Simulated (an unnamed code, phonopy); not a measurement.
# ZrS2 (P-3m1): a volume series of phonon spectra, part 2 of 2

Wanted: mode Grüneisen parameters of ZrS2 and a free-energy fit over volumes. The starting cell is a computed one from a database.

unnamed code; DFT LDA, scalar-relativistic, plane waves, PAW; PAW set soft_1.

So far, highest frequency (cm⁻¹): step 6 (lattice dynamics at this volume, V/V0 1) 348.

## Step 10: Lattice dynamics at this volume, V/V0 0.985

Input file input.yaml:

```yaml
crystal:
  lattice:
    - [3.5858130014, 0.0, 0.0]
    - [-1.7929065007, 3.1054051524, 0.0]
    - [0.0, 0.0, 5.598786452]
  atoms:
    - { symbol: Zr, position: [0.0, 0.0, 0.0] }
    - { symbol: S, position: [0.6666666667, 0.3333333333, 0.7401936699] }
    - { symbol: S, position: [0.3333333333, 0.6666666667, 0.2598063301] }
kpoints:
  mp_grid: { grid: [12, 12, 6] }
hamiltonian:
  xc: lda
  pseudopotentials: { kind: paw, paw: { folder: soft_1 }, xc_functional: pbe }
scf:
  occupations: { method: fixed }
  lower_state_search: "off"
output:
  eigenvalues: true
phonons:
  method: dfpt
  dielectric: true
  rigid_motions: translations
  qmesh: [3, 3, 2]
  temperatures: { t_max: 1000, t_step: 50 }
  qpath:
    path:
      - [[0.0, 0.0, 0.0], [0.5, 0.0, 0.0], [0.33333333, 0.33333333, 0.0], [0.0, 0.0, 0.0], [0.0, 0.0, 0.5], [0.5, 0.0, 0.5], [0.33333333, 0.33333333, 0.5], [0.0, 0.0, 0.5]]
      - [[0.5, 0.0, 0.5], [0.5, 0.0, 0.0]]
      - [[0.33333333, 0.33333333, 0.0], [0.33333333, 0.33333333, 0.5]]
    npoints: 10
```

On the command line:

```
> dft run input.yaml --threads 18 --pin off --max-ram 92160MiB --backend cuda --events-out ev --progress --plain --runs-dir out --max-vram 78GiB
```

The job ended after 15 s (1 × NVIDIA GB200 with 18 threads of Arm Neoverse V2, shared host; peak memory 2.5 GiB; 95 s of CPU time).

No mode is imaginary beyond numerical noise at the solved wavevectors. The highest zone-centre mode (no LO–TO term) moved by +0.6 % for a volume change of -1.5 %.

## Step 11: A cell at another volume, V/V0 1.03

The cell differs from the one that the last finished run ended in (a 3.586 → 3.631 Å, b 3.586 → 3.631 Å, c 5.599 → 5.709 Å).

input.yaml, the sections that differ from step 10:

```yaml
crystal:
  lattice:
    - [3.6311008308, 0.0, 0.0]
    - [-1.8155504154, 3.1446255632, 0.0]
    - [0.0, 0.0, 5.7094405425]
  atoms:
    - { symbol: Zr, position: [0.0, 0.0, 0.0] }
    - { symbol: S, position: [0.6666666667, 0.3333333333, 0.7431865134] }
    - { symbol: S, position: [0.3333333333, 0.6666666667, 0.2568134866] }
output:
  forces: true
  stress: true
  eigenvalues: true
relax:
  adjacent_minimum: "off"
  f_tol: 0.001
  max_steps: 60
  cell: { stress_tol: 0.01, fix: [volume] }
# kpoints, hamiltonian, scf: as in step 10
# phonons: removed
```

Wall time 4.6 s (1 × NVIDIA GB200 with 18 threads); peak memory 1.1 GiB.

Step by step:

```tsv
step	energy less that of the first step (eV)	largest force component (eV/Å)	pressure (GPa)	volume (Å³)
1	0.0000	0.3424	-2.98	65.19
2	-0.0003	0.3862	1.16	65.19
3	-0.0128	0.0133	-0.90	65.19
4	-0.0128	0.0001	-0.84	65.19
5*	-0.0128	0.0001	-0.84	65.19
```

Relaxation steps marked * repeat the geometry before them on a plane-wave basis chosen anew for their cell, so energy and pressure can jump there.

The run keeps the 12 symmetry operations that it works with, so distortions that break them were not tested.

```tsv
conventional cell, symmetrised	before	after	change
a (Å)	3.631	3.611	-0.5 %
b (Å)	3.631	3.611	-0.5 %
c (Å)	5.709	5.772	+1.1 %
volume (Å³/atom)	21.73	21.73	+0.0 %
```

The atoms that moved most (Å, as changes of fractional coordinates times the final cell):

```tsv
atom	dx	dy	dz	length
S2	0.000	0.000	0.035	0.035
S3	0.000	0.000	-0.035	0.035
```

Final coordinates:

```xyz
3
Lattice="3.6113 0.0000 0.0000 -1.8057 3.1275 0.0000 0.0000 0.0000 5.7721" Properties=species:S:1:pos:R:3 pbc="T T T"
Zr    0.0000    0.0000    0.0000
S     1.8057    1.0425    4.3250
S     0.0000    2.0850    1.4471
```

The relaxation ends with a largest force component of 9.7e-5 eV/Å.

## Step 12: Lattice dynamics at this volume, V/V0 1.03

input.yaml, the sections that differ from step 11:

```yaml
crystal:
  lattice:
    - [3.6113404184, 0.0, 0.0]
    - [-1.8056702092, 3.127512544, 0.0]
    - [0.0, 0.0, 5.7720929383]
  atoms:
    - { symbol: Zr, position: [0.0, 0.0, 0.0] }
    - { symbol: S, position: [0.6666666667, 0.3333333333, 0.7492937429] }
    - { symbol: S, position: [0.3333333333, 0.6666666667, 0.2507062571] }
output:
  eigenvalues: true
phonons:
  method: dfpt
  dielectric: true
  rigid_motions: translations
  qmesh: [3, 3, 2]
  temperatures: { t_max: 1000, t_step: 50 }
  qpath:
    path:
      - [[0.0, 0.0, 0.0], [0.5, 0.0, 0.0], [0.33333333, 0.33333333, 0.0], [0.0, 0.0, 0.0], [0.0, 0.0, 0.5], [0.5, 0.0, 0.5], [0.33333333, 0.33333333, 0.5], [0.0, 0.0, 0.5]]
      - [[0.5, 0.0, 0.5], [0.5, 0.0, 0.0]]
      - [[0.33333333, 0.33333333, 0.0], [0.33333333, 0.33333333, 0.5]]
    npoints: 10
# kpoints, hamiltonian, scf: as in step 11
# relax: removed
```

It took 24 s on 1 × NVIDIA GB200 with 18 threads; peak memory 2.5 GiB.

No mode is imaginary beyond numerical noise at the solved wavevectors. The highest zone-centre mode (no LO–TO term) moved by -0.9 % for a volume change of +3.0 %.

## Step 13: Relaxing at fixed volume, V/V0 0.97

The cell differs from the one that the last finished run ended in (a 3.611 → 3.559 Å, b 3.611 → 3.559 Å, c 5.772 → 5.596 Å).

input.yaml, the sections that differ from step 12:

```yaml
crystal:
  lattice:
    - [3.5591788503, 0.0, 0.0]
    - [-1.7795894252, 3.082339301, 0.0]
    - [0.0, 0.0, 5.5963524487]
  atoms:
    - { symbol: Zr, position: [0.0, 0.0, 0.0] }
    - { symbol: S, position: [0.6666666667, 0.3333333333, 0.7431865134] }
    - { symbol: S, position: [0.3333333333, 0.6666666667, 0.2568134866] }
output:
  forces: true
  stress: true
  eigenvalues: true
relax:
  adjacent_minimum: "off"
  f_tol: 0.001
  max_steps: 60
  cell: { stress_tol: 0.01, fix: [volume] }
# kpoints, hamiltonian, scf: as in step 12
# phonons: removed
```

Run time: 11 s. Hardware: 1 × NVIDIA GB200 with 18 threads; peak memory 1.1 GiB; 39 s of CPU time.

The steps of the relaxation:

```tsv
step	energy less that of the first step (eV)	largest force component (eV/Å)	pressure (GPa)	volume (Å³)
1	0.0000	0.3822	3.47	61.40
2	-0.0050	0.3153	-0.42	61.40
3	-0.0132	0.0019	1.18	61.40
4	-0.0132	0.0007	1.23	61.40
5	-0.0132	0.0000	1.22	61.40
6*	-0.0132	0.0000	1.22	61.40
```

Relaxation steps marked * repeat the geometry before them on a plane-wave basis chosen anew for their cell, so energy and pressure can jump there.

The run keeps the 12 symmetry operations that it works with, so distortions that break them were not tested.

```tsv
conventional cell, symmetrised	before	after	change
a (Å)	3.559	3.575	+0.4 %
b (Å)	3.559	3.575	+0.4 %
c (Å)	5.596	5.547	-0.9 %
volume (Å³/atom)	20.47	20.47	+0.0 %
```

The atoms that moved most (Å, as changes of fractional coordinates times the final cell):

```tsv
atom	dx	dy	dz	length
S2	0.000	0.000	-0.033	0.033
S3	0.000	0.000	0.033	0.033
```

The relaxed structure:

```cif
data_structure
_symmetry_space_group_name_H-M 'P 1'
_symmetry_Int_Tables_number 1
_cell_length_a 3.5749
_cell_length_b 3.5749
_cell_length_c 5.5474
_cell_angle_alpha 90.000
_cell_angle_beta 90.000
_cell_angle_gamma 120.000
_cell_volume 61.40
loop_
_atom_site_label
_atom_site_type_symbol
_atom_site_fract_x
_atom_site_fract_y
_atom_site_fract_z
_atom_site_occupancy
Zr1 Zr 0.00000 0.00000 0.00000 1
S2 S 0.66667 0.33333 0.73726 1
S3 S 0.33333 0.66667 0.26274 1
```

The cell grew by 0.0 % in volume. First to last step the energy falls by 0.013 eV, across changes of basis; the largest move, 0.033 Å, is that of S2 and 1 other atom alike.

## Step 14: Lattice dynamics at this volume, V/V0 0.97

input.yaml, the sections that differ from step 13:

```yaml
crystal:
  lattice:
    - [3.5748541474, 0.0, 0.0]
    - [-1.7874270737, 3.0959145065, 0.0]
    - [0.0, 0.0, 5.5473814121]
  atoms:
    - { symbol: Zr, position: [0.0, 0.0, 0.0] }
    - { symbol: S, position: [0.6666666667, 0.3333333333, 0.7372591292] }
    - { symbol: S, position: [0.3333333333, 0.6666666667, 0.2627408708] }
output:
  eigenvalues: true
phonons:
  method: dfpt
  dielectric: true
  rigid_motions: translations
  qmesh: [3, 3, 2]
  temperatures: { t_max: 1000, t_step: 50 }
  qpath:
    path:
      - [[0.0, 0.0, 0.0], [0.5, 0.0, 0.0], [0.33333333, 0.33333333, 0.0], [0.0, 0.0, 0.0], [0.0, 0.0, 0.5], [0.5, 0.0, 0.5], [0.33333333, 0.33333333, 0.5], [0.0, 0.0, 0.5]]
      - [[0.5, 0.0, 0.5], [0.5, 0.0, 0.0]]
      - [[0.33333333, 0.33333333, 0.0], [0.33333333, 0.33333333, 0.5]]
    npoints: 10
# kpoints, hamiltonian, scf: as in step 13
# relax: removed
```

The job ended after 33 s (1 × NVIDIA GB200 with 18 threads; peak memory 2.4 GiB).

LO-TO term included. The phonon branches at the labelled points (cm⁻¹):

```tsv
point	branch 1	branch 2	branch 3	branch 4	branch 5	branch 6	branch 7	branch 8	branch 9
Γ	0	0	0	169	257	257	324	328	331
halfway	63	80	141	189	247	263	304	319	338
M	66	128	197	198	255	256	285	330	339
halfway	70	149	197	226	254	255	290	325	330
K	74	182	182	250	250	254	312	312	317
halfway	65	92	161	205	245	261	305	316	331
Γ	0	0	0	169	257	257	324	328	331
halfway	27	27	56	173	173	256	256	323	353
A	38	38	80	176	176	255	255	318	354
halfway	82	83	139	192	246	267	298	313	323
L	57	130	190	198	255	256	290	329	336
halfway	64	151	194	226	253	255	294	324	328
H	68	184	184	248	248	254	313	313	316
halfway	76	98	156	210	243	266	307	313	314
A	38	38	80	176	176	255	255	318	354
jump to L	57	130	190	198	255	256	290	329	336
halfway	62	129	194	198	255	256	288	333	334
M	66	128	197	198	255	256	285	330	339
jump to K	74	182	182	250	250	254	312	312	317
halfway	71	183	183	249	249	254	313	313	317
H	68	184	184	248	248	254	313	313	316
```

No mode is imaginary beyond numerical noise at the solved wavevectors. The highest zone-centre mode (no LO–TO term) moved by +1.3 % for a volume change of -3.0 %.

## Step 15: Relaxing at fixed volume, V/V0 1.05

The cell differs from the one that the last finished run ended in (a 3.575 → 3.654 Å, b 3.575 → 3.654 Å, c 5.547 → 5.746 Å).

input.yaml, the sections that differ from step 14:

```yaml
crystal:
  lattice:
    - [3.6544526033, 0.0, 0.0]
    - [-1.8272263017, 3.1648487914, 0.0]
    - [0.0, 0.0, 5.746158211]
  atoms:
    - { symbol: Zr, position: [0.0, 0.0, 0.0] }
    - { symbol: S, position: [0.6666666667, 0.3333333333, 0.7431865134] }
    - { symbol: S, position: [0.3333333333, 0.6666666667, 0.2568134866] }
output:
  forces: true
  stress: true
  eigenvalues: true
relax:
  adjacent_minimum: "off"
  f_tol: 0.001
  max_steps: 60
  cell: { stress_tol: 0.01, fix: [volume] }
# kpoints, hamiltonian, scf: as in step 14
# phonons: removed
```

The job ended after 12 s (1 × NVIDIA GB200 with 18 threads; peak memory 1.1 GiB; 39 s of CPU time).

## Step 16: Lattice dynamics at this volume, V/V0 1.05

input.yaml, the sections that differ from step 15:

```yaml
crystal:
  lattice:
    - [3.6190591435, 0.0, 0.0]
    - [-1.8095295718, 3.1341971561, 0.0]
    - [0.0, 0.0, 5.8590996667]
  atoms:
    - { symbol: Zr, position: [0.0, 0.0, 0.0] }
    - { symbol: S, position: [0.6666666667, 0.3333333333, 0.7534668891] }
    - { symbol: S, position: [0.3333333333, 0.6666666667, 0.2465331109] }
output:
  eigenvalues: true
phonons:
  method: dfpt
  dielectric: true
  rigid_motions: translations
  qmesh: [3, 3, 2]
  temperatures: { t_max: 1000, t_step: 50 }
  qpath:
    path:
      - [[0.0, 0.0, 0.0], [0.5, 0.0, 0.0], [0.33333333, 0.33333333, 0.0], [0.0, 0.0, 0.0], [0.0, 0.0, 0.5], [0.5, 0.0, 0.5], [0.33333333, 0.33333333, 0.5], [0.0, 0.0, 0.5]]
      - [[0.5, 0.0, 0.5], [0.5, 0.0, 0.0]]
      - [[0.33333333, 0.33333333, 0.0], [0.33333333, 0.33333333, 0.5]]
    npoints: 10
# kpoints, hamiltonian, scf: as in step 15
# relax: removed
```

The job ended after 33 s (1 × NVIDIA GB200 with 18 threads; peak memory 2.6 GiB; 3.7 min of CPU time).

No mode is imaginary beyond numerical noise at the solved wavevectors. The highest zone-centre mode (no LO–TO term) moved by -1.3 % for a volume change of +5.0 %.

## Step 17: How the modes move with volume

This step: DFT LDA, scalar-relativistic, plane waves, PAW; PAW set soft_1 (phonopy 4.10.0).

Numbers from this step:

| Item | Value |
| --- | --- |
| share of modes with a negative Grüneisen parameter | 0.013 |

Mean Grüneisen, by row:

```tsv
T (K)	heat-capacity-weighted mean	root mean square
50	1.54	1.928
100	0.989	1.377
200	0.797	1.137
300	0.762	1.087
500	0.744	1.061
800	0.737	1.052
```

The mean mode Grueneisen parameter by wavenumber:

```tsv
wavenumber (cm⁻¹)	mean mode Grueneisen parameter
6	6.2
17	2.34
41	2.19
52	2.08
76	1.97
87	0.797
99	0.8
122	0.776
134	0.509
145	0.472
168	0.572
180	0.651
203	0.428
215	0.494
226	0.531
250	0.459
261	0.379
273	-0.125
296	0.488
308	0.433
331	0.359
342	0.448
```

Volume series, by row:

```tsv
V/V0	V (Å³/atom)	pressure (GPa)	E - E0 (meV/atom)	gap (eV)	zero-point energy (meV/atom)	lowest on the path (cm⁻¹)	highest at Gamma without the LO-TO term (cm⁻¹)
0.97	20.47	1.225	2.276	0.293	41.38	0	330.6
0.985	20.78	0.559	0.534	0.38	40.99	0	328.2
1	21.1	0.001	0	0.466	40.64	0	326.2
1.015	21.41	-0.465	0.474	0.55	40.34	0	324.5
1.03	21.73	-0.835	1.767	0.626	40.08	0	323.2
1.05	22.15	-1.196	4.467	0.716	39.8	0	322.1
```

The optical frequency at Gamma without the LO-TO term by V/V0:

```tsv
V/V0	mode 4 (cm⁻¹)	mode 6 (cm⁻¹)	mode 8 (cm⁻¹)	mode 9 (cm⁻¹)
0.9700	169	257	328	331
0.9850	167	256	324	328
1.0000	165	255	321	326
1.0150	164	254	318	325
1.0300	162	253	315	323
1.0500	161	253	313	322
```

Grüneisen at points, by row, the first 40 of 41 rows:

```tsv
point	branch	frequency (cm⁻¹)	mode Grüneisen parameter
Γ	4	165.3	0.73
Γ	5	255.1	0.27
Γ	7	320.9	0.67
Γ	8	324.3	0
Γ	9	326.2	0.38
M	1	59.8	3.13
M	2	124.1	0.92
M	3	191.8	1
M	4	195.3	0.28
M	5	251	0.54
M	6	251.8	0.34
M	7	279	0.68
M	8	327.3	0.24
M	9	332.6	0.56
K	1	69.8	1.75
K	2	179.8	0.38
K	4	244.1	0.68
K	6	249.5	0.58
K	7	306.2	0.58
K	9	314.6	0.23
A	1	32.2	6.25
A	3	65.3	7.64
A	4	171.4	0.87
A	6	253	0.17
A	8	315.1	0.31
A	9	347.9	0.48
L	1	53.6	2.36
L	2	126.4	0.78
L	3	185.9	0.76
L	4	196.3	0.2
L	5	250.3	0.7
L	6	251.7	0.41
L	7	283.3	0.74
L	8	323.7	0.47
L	9	331.6	0.35
H	1	65.5	1.34
H	2	181	0.52
H	4	243.7	0.57
H	6	248.7	0.64
H	7	306.2	0.64
```

## Step 18: Quasi-harmonic fit by phonopy

Numbers from this step:

- volume expansion coefficient at 300 K: 40.47 1e-6/K
- isothermal bulk modulus at 300 K: 30.98 GPa
- C_P at 300 K: 22.74 J/mol-atom/K
- Grüneisen parameter at 300 K: 0.717

Energy (each curve on its own zero) against volume; values in meV/atom:

```tsv
volume (Å³/atom)	static	F at 0 K	F at 300 K	F at 900 K
20.465	2.28	3.12	4.6	8.86
20.782	0.53	0.99	1.85	4.27
21.098	0	0.11	0.37	1.07
21.415	0.47	0.27	-0.03	-0.94
21.731	1.77	1.31	0.47	-1.9
22.153	4.47	3.73	2.26	-1.84
```

Phonopy-qha, vinet fit of F(V) at each temperature; no electronic free energy. Qha vinet, by row:

```tsv
T (K)	fitted volume (Å³/atom)	alpha_V (1e-6/K)	B_T (GPa)	C_P (J/mol-atom/K)	Grueneisen
100	21.23	28.14	32.57	12.1	0.9656
150	21.26	34.35	32.16	17.27	0.8215
200	21.3	37.64	31.75	20.13	0.7661
250	21.34	39.44	31.36	21.75	0.7365
300	21.39	40.47	30.98	22.74	0.7169
350	21.43	41.07	30.64	23.38	0.702
400	21.48	41.4	30.31	23.82	0.6894
450	21.52	41.55	30.01	24.13	0.6783
500	21.56	41.57	29.73	24.37	0.6679
550	21.61	41.49	29.48	24.55	0.6581
600	21.65	41.33	29.25	24.7	0.6485
650	21.7	41.1	29.04	24.82	0.6392
700	21.74	40.81	28.86	24.92	0.63
750	21.79	40.46	28.69	25	0.621
800	21.83	40.07	28.55	25.07	0.612
850	21.88	39.64	28.44	25.13	0.6031
```

Volume expansion coefficient, phonopy-qha, Vinet against temperature:

```tsv
temperature (K)	volume expansion coefficient, phonopy-qha, Vinet (1e-6/K)
75	23.4
125	31.7
150	34.4
200	37.6
225	38.7
275	40.0
300	40.5
350	41.1
375	41.3
425	41.5
450	41.5
500	41.6
525	41.5
575	41.4
600	41.3
650	41.1
675	41.0
725	40.6
750	40.5
800	40.1
825	39.9
875	39.4
```

The fit gives a volume expansion of 40.5 × 10⁻⁶/K at 300 K.

## Step 19: Summary of results

```
volume expansion coefficient at 300 K  : 40.47 1e-6/K
isothermal bulk modulus at 300 K       : 30.98 GPa
C_P at 300 K                           : 22.74 J/mol-atom/K
Grüneisen parameter at 300 K           : 0.717
mean mode Grüneisen parameter at 300 K : 0.762
```

What this shows: Near room temperature ZrS2 expands by 40.5 × 10⁻⁶/K in volume by LDA, with C_P = 22.7 J/(mol K) per mole of atoms and B_T = 31.0 GPa. C_P at room temperature is 91 % of the classical 3R an atom, so the stiffest modes are still partly frozen out. The heat-capacity-weighted Grüneisen parameter goes from 1.54 at 50 K to 0.737 at 800 K. Weighting γ by the density of states and each mode's heat capacity at 300 K, modes below 120 cm⁻¹ give about 51 % of the sum of γC that drives the expansion, those up to 230 cm⁻¹ 19 % and the rest 30 %. Among the labelled points γ is largest for branch 3 at A (65.3 cm⁻¹, 7.6) and smallest for branch 8 at Γ (324 cm⁻¹, 0). The interpolation has no quadrupole term, so branches near the zone centre are less sure, since this crystal has sites that are not centres of inversion. The PAW files were made for PBE and are used here under another functional, for which the program regenerates the frozen cores.

Comparison with the measured values:

| quantity | measured | LDA |
| --- | --- | --- |
| lattice constant a (Å) | 3.663 | 3.595 (-1.8 %) |
| lattice constant c (Å) | 5.821 | 5.653 (-2.9 %) |

Measured values from arxiv:2212.01429 (2022).

How well it matches: The lattice constant a is off by -1.8 %: a clear miss. The lattice constant c is off by -2.9 %: a clear miss. The grades are ours: good and fair within 0.7 and 1.5 % for the lattice constant a and 0.8 and 2 % for the lattice constant c. For lattice constants the calculation has a static lattice, without zero-point motion or thermal expansion.

[Logs are printed without paths, hosts, clocks, repeated set-up lines and the standing remarks that a program may print on its own settings, such as how far it seeks lower states.]

[Hosts, paths, dates, database ids (printed as entryN), source tags and the programs' standing remarks are cut or masked in the printed files.]

[A step with changed settings may run another functional than the one named; its input shows which.]

[Of the runs on displaced cells, only some may be shown.]
